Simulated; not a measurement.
# LaOF (R-3m):V_O, thermodynamic levels from a 36-atom cell

Aim: at which Fermi levels does V_O in LaOF (R-3m) change its charge? The model is a cell of 36 host atoms with 1 O taken out.

Calculated with an electronic-structure code; place-levels on PBEsol runs: charge-transition levels and formation energies with image-charge correction and potential alignment at the atomic sites.

Report form: the programs' logs are mostly left out.

## Step 1: Set-up

The cell holds 35 atoms: 12 La, 11 O and 12 F. Its edges and angles: a = 8.026 Å, b = 12.040 Å, c = 7.079 Å, α = 73.5°, β = 73.5°, γ = 60.0°. It derives from LaOF (space group R-3m). Nearest the centre at fractional (0.688, 0.459, 0.869): La25 at 2.38 Å, La26 at 2.40 Å, La20 at 2.40 Å, La8 at 2.40 Å, F11 at 2.88 Å, F34 at 2.88 Å, F28 at 2.88 Å, O27 at 2.90 Å.

As a file:

```xyz
35
Lattice="-4.0132 6.9511 0.0000 -12.0397 0.0000 0.0000 -2.0066 1.1585 6.6894" Properties=species:S:1:pos:R:3 pbc="T T T"
La   -2.0066    1.1585    1.5069
La   -6.0198    3.4756    5.1824
O    -4.0132    2.3170    5.8152
O    -4.0132    2.3170    0.8742
F    -2.0066    1.1585    4.1009
F    -6.0198    3.4756    2.5885
La   -6.0198    1.1585    1.5069
La  -10.0331    3.4756    5.1824
O    -8.0265    2.3170    5.8152
O    -8.0265    2.3170    0.8742
F    -6.0198    1.1585    4.1009
F   -10.0331    3.4756    2.5885
La  -10.0331    1.1585    1.5069
La  -14.0463    3.4756    5.1824
O   -12.0397    2.3170    5.8152
O   -12.0397    2.3170    0.8742
F   -10.0331    1.1585    4.1009
F   -14.0463    3.4756    2.5885
La   -4.0132    4.6341    1.5069
La   -8.0265    6.9511    5.1824
O    -6.0198    5.7926    5.8152
O    -6.0198    5.7926    0.8742
F    -4.0132    4.6341    4.1009
F    -8.0265    6.9511    2.5885
La   -8.0265    4.6341    1.5069
La  -12.0397    6.9511    5.1824
O   -10.0331    5.7926    0.8742
F    -8.0265    4.6341    4.1009
F   -12.0397    6.9511    2.5885
La  -12.0397    4.6341    1.5069
La  -16.0529    6.9511    5.1824
O   -14.0463    5.7926    5.8152
O   -14.0463    5.7926    0.8742
F   -12.0397    4.6341    4.1009
F   -16.0529    6.9511    2.5885
```

Screening for the image-charge correction: ε∞ = (3.78, 3.78, 3.47), ε0 = (15.02, 15.02, 13.46), computed on the host (DFPT, PBEsol).

The cell's shortest repeat is 7.1 Å.

## Step 2: The runs of each charge state

Levels follow from differences of total energies between charge states, each relaxed by itself.

Each atom starts 0.08 Å or so off its site in a random direction. Forces are taken at the zone centre alone. The cell holds 1 electron more than the neutral one, with a uniform background that keeps it neutral on the whole. The electron count is odd, so at least one spin is unpaired; this run locks the moment at 1 μB.

One of the inputs; charge, spin and start change from state to state.

Contents of qm1_M1.relax/input.yaml:

```yaml
crystal:
  lattice:
    - [-2.00661514, 3.47555938, 0.0]
    - [-4.01323029, 0.0, 0.0]
    - [-2.00661514, 1.15851979, 6.68937331]
  atoms:
    - { symbol: La, position: [0.25824221, 0.25824221, 0.22527337] }
    - { symbol: La, position: [0.74175779, 0.74175779, 0.77472663] }
    - { symbol: O, position: [0.3768944, 0.3768944, 0.86931681] }
    - { symbol: O, position: [0.6231056, 0.6231056, 0.13068319] }
    - { symbol: F, position: [0.12898527, 0.12898527, 0.6130442] }
    - { symbol: F, position: [0.87101473, 0.87101473, 0.3869558] }
  supercell: [2, 3, 1]
  defects: [{ vacancy: 26 }]
total_charge: -1
basis:
  ecutwfc: 420
  xc_grid: 2
hamiltonian:
  xc: pbesol
kpoints:
  mp_grid: { grid: [1, 1, 1] }
magnetization:
  spin_polarized: true
  initial_magnetization: 1
  spin_locking: { lock_magnetization: hard }
scf:
  occupations: { method: fixed }
  max_iter: 60
output:
  forces: true
  charged_corrections:
    epsilon: [3.78, 3.78, 3.47]
    static_epsilon: [15.02, 15.02, 13.46]
relax:
  f_tol: 0.02
  max_steps: 80
  random_displacement: { amplitude: 0.08, seed: 2207 }
checkpoint:
  write: "../qm1_M1.relax.run"
  compress: false
  write_wavefunctions: true
  write_every: 100000
```

Run with:

```console
$ dft run input.yaml --threads 2 --pin off --max-ram 3768MiB --backend cpu --events-out ev --progress --plain --runs-dir out
```

Defect states can disperse in a cell of this size, so the energy is taken again at a 2×2×2 shifted mesh, on the relaxed structure.

The run of this state that the levels use, under PBEsol:

Contents of qm1_M1.point/input.yaml:

```yaml
crystal:
  checkpoint: "../qm1_M1.relax.run"
  host: checkpoint
total_charge: -1
basis:
  ecutwfc: 420
  xc_grid: 2
hamiltonian:
  xc: pbesol
kpoints:
  mp_grid: { grid: [2, 2, 2], shift: [0.5, 0.5, 0.5] }
magnetization:
  spin_polarized: true
  initial_magnetization: 1
  spin_locking: { lock_magnetization: hard }
scf:
  occupations: { method: fermi_dirac, width: 0.01 }
  max_iter: 60
output:
  forces: true
  eigenvalues: true
  charged_corrections:
    epsilon: [3.78, 3.78, 3.47]
    static_epsilon: [15.02, 15.02, 13.46]
    defect_position: [0.688649, 0.459099, 0.868105]
  eigenstates: { localisation: true }
  populations: true
  efg: {}
checkpoint:
  read: "../qm1_M1.relax.run"
  write: "../qm1_M1.point.run"
  compress: false
  write_wavefunctions: false
  write_every: 100000
```

Relaxations under PBEsol at the zone centre alone; times on 2 threads of Arm Neoverse V2, shared host:

| charge | moment (μB) | occupations | outcome | steps | largest displacement against the far atoms (Å) | time |
| --- | --- | --- | --- | --- | --- | --- |
| −1 | 1 | fixed | converged | 9 | 0.08 | 1.9 min |
| 0 | 0 | fixed | converged | 6 | 0.09 | 25 s |
| +1 | 1 | fixed | converged | 7 | 0.15 | 67 s |
| +2 | 0 | fixed | converged | 8 | 0.31 | 32 s |

Single points under PBEsol at a 2×2×2 shifted mesh; times on 2 threads of Arm Neoverse V2, shared host:

| charge | moment (μB) | occupations | outcome | time |
| --- | --- | --- | --- | --- |
| −1 | 1 | fermi-dirac | converged | 2.9 min |
| 0 | 0 | fermi-dirac | converged | 65 s |
| +1 | 1 | fermi-dirac | converged | 2 min |
| +2 | 0 | fermi-dirac | converged | 58 s |

Distances (Å) from the ideal centre to the nearest atoms after relaxation with PBEsol:

| charge | moment (μB) | 1. | 2. | 3. | 4. | 5. | 6. |
| --- | --- | --- | --- | --- | --- | --- | --- |
| −1 | 1 | La 2.40 | La 2.41 | La 2.43 | La 2.46 | F 2.85 | F 2.85 |
| 0 | 0 | La 2.45 | La 2.46 | La 2.46 | La 2.46 | F 2.83 | F 2.84 |
| +1 | 1 | La 2.50 | La 2.50 | La 2.51 | La 2.52 | F 2.76 | F 2.77 |
| +2 | 0 | La 2.57 | F 2.58 | F 2.58 | La 2.58 | La 2.61 | F 2.65 |

## Step 3: Placing the levels, PBEsol

A charged cell interacts with its images and the background, and its potential has another zero than the host's. place-levels removes the first by a point-charge model, screened by the static dielectric constant since the ions have relaxed around the charge, and the second by comparing potentials at atoms far from the defect.

The host is a run of the defect-free crystal in the same cutoffs, grids and k-points, so that basis and sampling errors cancel in part in the differences. The host is run in a cell of 6 atoms on a matching mesh. Its band edges are searched through the zone by a band path, so the gap is smaller than, or equal to, that on the mesh. Chemical potentials are energies per atom of O (O2 molecule), run with the same functional and cutoff.

Contents of levels.point.yaml:

```yaml
host:
  run: host.point.run
states: [qm1_M1.point.run, q0.point.run, qp1_M1.point.run, qp2.point.run]
geometry_from:
  qm1_M1.point.run: qm1_M1.relax.run
  q0.point.run: q0.relax.run
  qp1_M1.point.run: qp1_M1.relax.run
  qp2.point.run: qp2.relax.run
  host.point.run: host.relax.run
chemical_potentials:
  O:
    energy: -558.282649
    dataset: "<sha256 of the dataset>"
```

Run with:

```console
$ dft place-levels levels.point.yaml -- --threads 2 --pin off --max-ram 3768MiB
```

Elapsed: 0.2 s, on 2 threads of Arm Neoverse V2, shared host.

Levels between the charges placed, in eV above the valence top:

|  | gap (eV) | (+2/+1) | (+1/0) | (0/−1) |
| --- | --- | --- | --- | --- |
| PBEsol | 4.21 | 2.75 | 3.68 | 4.15 |

Corrections by state:

| charge | moment (μB) | image terms and alignment (eV) | band filling (eV) | ε used | over the lowest of its charge, as the program ranks them, band filling apart (eV) |
| --- | --- | --- | --- | --- | --- |
| +2 | 0.0 | 0.179 | - | principal values (13.46, 15.02, 15.02) | 0.000 |
| +1 | 1.0 | -0.041 | - | principal values (13.46, 15.02, 15.02) | 0.000 |
| 0 | 0.0 | 0.000 | - | - | 0.000 |
| −1 | 1.0 | 0.299 | - | principal values (13.46, 15.02, 15.02) | 0.000 |

From the program's caveats on the states, each cut to its opening words:

- charge +2, +1 (1 μB), −1 (1 μB): how wide its charge is, is not read beside other atoms or cores, and a band state would take no correction
- charge +2: its displacements don't fall off away from the defect: farther atoms stand 0.05 Å off the host's places
- charge +1 (1 μB): its displacements don't fall off away from the defect: farther atoms stand 0.026 Å off the host's places
- charge 0: its displacements don't fall off away from the defect: farther atoms stand 0.035 Å off the host's places
- charge −1 (1 μB): its alignment with the host at atomic sites is doubtful: the mean over the far sites moves by -0.0521 eV from their farther parts to their nearer, more than [...]
- charge −1 (1 μB): the host's ions (past the first shell or, of a walk that freed a part, those that it held) aren't shown at rest: they stand up to 0.080 Å off their sites, 0.40 [...]
- charge −1 (1 μB): its displacements don't fall off away from the defect: farther atoms stand 0.033 Å off the host's places

Chemical potentials of the elements' reference phases, run alike. Formation energy by charge state (elemental references; gap 4.21 eV):

| charge | at valence top (eV) | at conduction bottom (eV) | correction included (eV) |
| --- | --- | --- | --- |
| +2 | 0.52 | 8.94 | 0.18 |
| +1 | 3.27 | 7.48 | -0.04 |
| 0 | 6.95 | 6.95 | 0.00 |
| −1 | 11.10 | 6.89 | 0.30 |

| Fermi level (eV) | lowest formation energy (eV) |
| --- | --- |
| 0.00 | 0.52 |
| 0.38 | 1.28 |
| 0.77 | 2.05 |
| 1.15 | 2.81 |
| 1.53 | 3.58 |
| 1.91 | 4.34 |
| 2.30 | 5.12 |
| 2.68 | 5.88 |
| 3.06 | 6.33 |
| 3.45 | 6.71 |
| 3.83 | 6.95 |
| 4.21 | 6.89 |

The lowest state changes at 2.75 eV (+2/+1), 3.68 eV (+1/0) and 4.15 eV (0/−1) above the valence top.

## Step 4: The same at the relaxations' own k-points

The relaxations' own energies give the levels at their sampling, for comparison.

Contents of levels.relax_mesh.yaml:

```yaml
host:
  run: host.relax.run
states: [qm1_M1.relax.run, q0.relax.run, qp1_M1.relax.run, qp2.relax.run]
chemical_potentials:
  O:
    energy: -558.282649
    dataset: "<sha256 of the dataset>"
```

Run with:

```console
$ dft place-levels levels.relax_mesh.yaml -- --threads 2 --pin off --max-ram 3768MiB
```

Run time: 0.1 s. Hardware: 2 threads.

Levels between neighbouring charges, in eV above the valence top:

|  | gap (eV) | (+2/+1) | (+1/0) | (0/−1) |
| --- | --- | --- | --- | --- |
| the zone centre alone | 4.19 | 2.60 | 3.40 | 4.13 |
| a 2×2×2 shifted mesh | 4.21 | 2.75 | 3.68 | 4.15 |

Going from the zone centre alone to a 2×2×2 shifted mesh moves the levels that carry no band-filling term by up to 0.29 eV and formation energies against the elements by up to 0.50 eV.

## Step 5: Another choice

The levels are placed again with one choice changed, to see how much they rest on it.

levels.try0.yaml is levels.point.yaml with these lines changed:

```diff
+epsilon: 1.0001
+static_epsilon: 1.0001
```

Run with:

```console
$ dft place-levels levels.try0.yaml -- --threads 2 --pin off --max-ram 3768MiB
```

Elapsed: 0.22 s, on 2 threads of Arm Neoverse V2, shared host.

The change: no screening of the image charge.

Levels in eV above the valence top; the changed ones are not the defect's:

|  | gap (eV) | (+2/+1) | (+1/0) | (0/−1) |
| --- | --- | --- | --- | --- |
| changed | 4.21 | -0.71 | 2.25 | 4.44 |
| as set up | 4.21 | 2.75 | 3.68 | 4.15 |

The largest shift is 3.46 eV, band-filling terms included.

## Step 6: Results

| Property | Result |
| --- | --- |
| gap of the host | 4.21 eV (PBEsol) |
| level (plus 2/plus 1) | 2.75 eV above the valence top |
| level (plus 1/0) | 3.68 eV above the valence top |
| level (0/minus 1) | 4.15 eV above the valence top |
| lowest of the charges placed, just above the valence top (0.02 eV) | +2 |
| lowest of the charges placed, just below the conduction bottom (0.02 eV) | −1 |
| lowest formation energy at mid-gap of the charges run, elemental references | 4.73 eV |

Of the charges placed (−1, 0, +1 and +2), the lowest changes at 2.75 eV (+2/+1), 3.68 eV (+1/0) and 4.15 eV (0/−1) above the valence top, in a gap of 4.21 eV. (0/−1) lies nearer to a band edge than the share of the finite-size correction in it (0.30 eV), and that correction holds for a localised charge alone. (0/−1) lies 0.06 eV from a band edge, less than the doubt on such levels. Charges above +2 and below −1 were not placed, so these runs say nothing of levels that involve them. States placed: +2 at 0 μB; +1 at 1 μB; 0 at 0 μB; −1 at 1 μB. Other spin states or structures, where not listed, weren't placed. Going from the zone centre alone to a 2×2×2 shifted mesh moves the levels that carry no band-filling term by up to 0.29 eV and formation energies against the elements by up to 0.50 eV. Charge 0 ran without spin polarisation alone, with filled and empty levels under 1 eV apart; a triplet, if lower, would move its levels. The program doubts the alignment of potentials for at least one state, a sign that the cell is small. What this leaves open: the images are only 7.1 Å apart; PBEsol makes the gap too small and tends to spread out bound carriers; where a gas molecule sets a chemical potential or the host's formation energy, its binding is uncorrected; spin–orbit coupling, which can matter with heavy atoms, is left out; force components of up to 0.28 eV/Å remain in a run at the final settings.

[Logs are printed without paths, hosts, clocks, repeated set-up lines and the standing remarks that a program may print on its own settings, such as how far it seeks lower states.]

[Hosts, paths, dates, database ids (printed as entryN), source tags and the programs' standing remarks are cut or masked in the printed files.]

[Where a table of states has a column of steps, it counts the stored structures, which are thinned; the runs took as many ionic steps or more.]

[A defect's name tells the site on which it was built; relaxed atoms can leave that site.]

[For some hosts the program warned that the k-mesh of the response run may be too coarse for force constants and the static dielectric constant; such warnings are not shown here.]
